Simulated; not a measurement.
# Collinear magnetic orders of Mn2P, part 2 of 2

Does Mn2P prefer parallel or opposed moments?

Plane-wave spin-polarised DFT; first run at PBE; each input names its own settings.

So far, largest site moment (μB): step 2 (run 1 (ferro ++++++)) 2.82; step 3 (run 2 (antiferro ++−−−+)) 2.89; step 4 (run 3 (antiferro +++−−−)) 2.82.

### 5. Run 4 (antiferro ++−+−−)

Level of this step: PBE; plane-wave spin-polarised DFT, collinear, PAW, self-consistent single point; PAW set soft_1.

A self-consistent run from these starting moments shows which magnetic state they lead to.

The input, input.yaml:

```yaml
crystal:
  lattice:
    - [6.074, 0.0, 0.0]
    - [-3.037, 5.2602383026, 0.0]
    - [0.0, 0.0, 3.454]
  atoms:
    - { symbol: Mn, position: [0.5943, 0.0, 0.5], spin: 3.5 }
    - { symbol: Mn, position: [0.4057, 0.4057, 0.5], spin: 3.5 }
    - { symbol: Mn, position: [0.0, 0.5943, 0.5], spin: -3.5 }
    - { symbol: Mn, position: [0.2546, 0.0, 0.0], spin: 3.5 }
    - { symbol: Mn, position: [0.7454, 0.7454, 0.0], spin: -3.5 }
    - { symbol: Mn, position: [0.0, 0.2546, 0.0], spin: -3.5 }
    - { symbol: P, position: [0.0, 0.0, 0.5] }
    - { symbol: P, position: [0.3333333333, 0.6666666667, 0.0] }
    - { symbol: P, position: [0.6666666667, 0.3333333333, 0.0] }
magnetization:
  spin_polarized: true
kpoints:
  mp_grid: { grid: [6, 6, 10] }
hamiltonian:
  xc: pbe
  pseudopotentials: { kind: paw, paw: { folder: soft_1 } }
scf:
  occupations: { method: fermi_dirac, width: 0.05 }
  lower_state_search: "off"
checkpoint:
  write: ground.run
  compress: false
  write_wavefunctions: false
  write_every: 100000
```

Started as:

```sh
dft run input.yaml --threads 4 --pin off --max-ram 15360MiB --backend cpu --events-out ev --progress --plain --runs-dir out
```

Numbers of over 12 decimals in the logs are rounded to 6 here.

Output:

```text
[...]
Crystal: 9 atoms, lattice volume = 110.358 Å³
Basis set: ecut = 420 eV, 2165 PW (Γ)
Bands: 76, of which v1, the nominal top of the filled ones, is band 53 counted from 1 (52 counted from 0)
Symmetry: 2 space group operations
[...]
k-points: 120 of 360 (time reversal used)
[...]
Starting moments: Σ|m| = 21 μB on 6 of 9 sites
[...]
Per-site moments (μB) at R_I (Å): [(2.821485, 1.0164914925), (2.823321, 1.016491), (-2.777358, 1.016491), (1.173748, 0.949308), (-0.925390, 0.949308), (-1.018236, 0.949308), (0.0025915, 0.956254), (-0.012391, 0.949308), (-0.010394, 0.949308)]
Free energy (F): -25664.532567 eV
[...]
Internal energy: -25664.475467 eV  (E = F + TS)
E sigma→0 (E₀):  -25664.504017 eV
Entropy (-TS):   -0.057100 eV (-6.344 meV/atom)
Fermi energy:    16.348432 eV
[...]
[key lines of the parts left out:]
SCF converged after 39 iterations
Magnetization: 2.1241 μB (53.5620 up, 51.4380 down)
```

Elapsed: 2.4 min, on 4 threads of Arm Neoverse V2, shared host; peak memory 1.5 GiB.

The run ends ferrimagnetic, with moments up to 2.82 μB, 5.80 meV an atom below the first run in free energy.

### 6. Run 5 (ferri ++−++−)

input.yaml, as its differences from that of step 5:

```diff
@@ -10,3 +10,3 @@
     - { symbol: Mn, position: [0.2546, 0.0, 0.0], spin: 3.5 }
-    - { symbol: Mn, position: [0.7454, 0.7454, 0.0], spin: -3.5 }
+    - { symbol: Mn, position: [0.7454, 0.7454, 0.0], spin: 3.5 }
     - { symbol: Mn, position: [0.0, 0.2546, 0.0], spin: -3.5 }
```

Output:

```text
[...]
Crystal: 9 atoms, lattice volume = 110.358 Å³
Basis set: ecut = 420 eV, 2165 PW (Γ)
Bands: 76, of which v1, the nominal top of the filled ones, is band 53 counted from 1 (52 counted from 0)
Symmetry: 4 space group operations
[...]
k-points: 78 of 360 (time reversal used)
[...]
Starting moments: Σ|m| = 21 μB on 6 of 9 sites
[...]
Per-site moments (μB) at R_I (Å): [(2.752171, 1.016491), (2.752171, 1.016491), (-2.891944, 1.016491), (1.006151, 0.949308), (1.006151, 0.949308), (-1.207364, 0.949308), (-0.015130, 0.956254), (-0.028548, 0.949308), (-0.028548, 0.949308)]
Free energy (F): -25664.593009 eV
[...]
Internal energy: -25664.540577 eV  (E = F + TS)
E sigma→0 (E₀):  -25664.566793 eV
Entropy (-TS):   -0.052431 eV (-5.826 meV/atom)
Fermi energy:    16.319100 eV
[...]
[key lines of the parts left out:]
SCF converged after 25 iterations
Magnetization: 3.4578 μB (54.2289 up, 50.7711 down)
```

Elapsed: 66 s, on 4 threads; peak memory 1.1 GiB; 4.2 min of CPU time.

The run ends ferrimagnetic, with moments up to 2.89 μB, 12.5 meV an atom below the first run in free energy.

### 7. Order 6, typed as ferri ++++−−

input.yaml, as its differences from that of step 6:

```diff
@@ -8,5 +8,5 @@
     - { symbol: Mn, position: [0.4057, 0.4057, 0.5], spin: 3.5 }
-    - { symbol: Mn, position: [0.0, 0.5943, 0.5], spin: -3.5 }
+    - { symbol: Mn, position: [0.0, 0.5943, 0.5], spin: 3.5 }
     - { symbol: Mn, position: [0.2546, 0.0, 0.0], spin: 3.5 }
-    - { symbol: Mn, position: [0.7454, 0.7454, 0.0], spin: 3.5 }
+    - { symbol: Mn, position: [0.7454, 0.7454, 0.0], spin: -3.5 }
     - { symbol: Mn, position: [0.0, 0.2546, 0.0], spin: -3.5 }
```

Output:

```text
[...]
Crystal: 9 atoms, lattice volume = 110.358 Å³
Basis set: ecut = 420 eV, 2165 PW (Γ)
Bands: 76, of which v1, the nominal top of the filled ones, is band 53 counted from 1 (52 counted from 0)
Symmetry: 4 space group operations
[...]
k-points: 78 of 360 (time reversal used)
[...]
Starting moments: Σ|m| = 21 μB on 6 of 9 sites
[...]
Per-site moments (μB) at R_I (Å): [(2.887676, 1.0164914925), (2.816708, 1.016491), (2.816708, 1.016491), (0.993649, 0.949308), (-0.901416, 0.949308), (-0.901416, 0.949308), (-0.00321839, 0.956254), (-0.037444, 0.949308), (-0.037444, 0.949308)]
Free energy (F): -25664.514324 eV
[...]
Internal energy: -25664.454077 eV  (E = F + TS)
E sigma→0 (E₀):  -25664.484200 eV
Entropy (-TS):   -0.060247 eV (-6.694 meV/atom)
Fermi energy:    16.364478 eV
[...]
[key lines of the parts left out:]
SCF converged after 24 iterations
Magnetization: 7.8540 μB (56.4270 up, 48.5730 down)
```

Wall time 64 s (4 threads); peak memory 1.1 GiB; 4.2 min of CPU time.

The run ends ferrimagnetic, with moments up to 2.89 μB, 3.77 meV an atom below the first run in free energy.

### 8. Ranking

Lowest of the starts tried; no proof of the ground state; «order kept» is no where a typed moment turned over or fell under 0.15 μB. Ranking, by row:

| typed order | final state | order kept | energy over the lowest (meV an atom) | energy (meV a magnetic atom) | largest moment (μB) | net moment (μB a cell) | atoms |
| --- | --- | --- | --- | --- | --- | --- | --- |
| antiferro ++---+ | ferrimagnetic | no | 0 | 0 | 2.892 | 3.458 | 9 |
| ferri ++-++- | ferrimagnetic | yes | 0 | 0 | 2.892 | 3.458 | 9 |
| antiferro ++-+-- | ferrimagnetic | yes | 6.716 | 10.07 | 2.823 | 2.124 | 9 |
| ferri ++++-- | ferrimagnetic | yes | 8.743 | 13.11 | 2.888 | 7.854 | 9 |
| ferro ++++++ | ferromagnetic | no | 12.52 | 18.77 | 2.815 | 8.389 | 9 |
| antiferro +++--- | ferromagnetic | no | 12.52 | 18.77 | 2.815 | 8.388 | 9 |

### 9. What came out

```
lowest state found                : ferrimagnetic (typed antiferro ++−−−+)
largest site moment in that state : 2.89 μB
net moment a cell in that state   : 3.46 μB
next state                        : ferrimagnetic, 10.1 meV a magnetic atom higher
```

Of the runs that finished, the ferrimagnetic state from the start «antiferro ++−−−+» lies lowest, with moments up to 2.89 μB, 10 meV a magnetic atom below the next, another ferrimagnetic state. 3 of 6 starts lost or turned typed moments, so their energies belong to the state reached, not the one typed. A coupling run on the lowest state with moments reads a negative rotation (-164 meV a cell at q = (0.00, 0.00, 0.00) of its cell, a point of a coarse mesh), so another order, collinear or not, may lie lower; for orders in the ranking the self-consistent energies outweigh this reading.

To bear in mind: Only free energies at a smearing of 0.05 eV are compared; with states at the Fermi level the differences shift at zero width. Only 4 distinct collinear end states were compared; further patterns, canted and longer-period orders are not in the ranking. The cell is a database entry; whether it is the phase that this substance takes at low temperature was not checked, so the results belong to this structure alone. The program's own search for lower states was off in the run that this rests on.

[Logs and program files are shortened in this print: banners, set-up blocks, solver, clock and traceback lines can be left out without a mark of their own.]

[Logs are printed without paths, hosts, clocks, repeated set-up lines and the standing remarks that a program may print on its own settings, such as how far it seeks lower states.]

[Hosts, paths, dates, database ids (printed as entryN), source tags and the programs' standing remarks are cut or masked in the printed files.]

[Where a cell is said to come from a database of computed structures, the database is the Materials Project.]
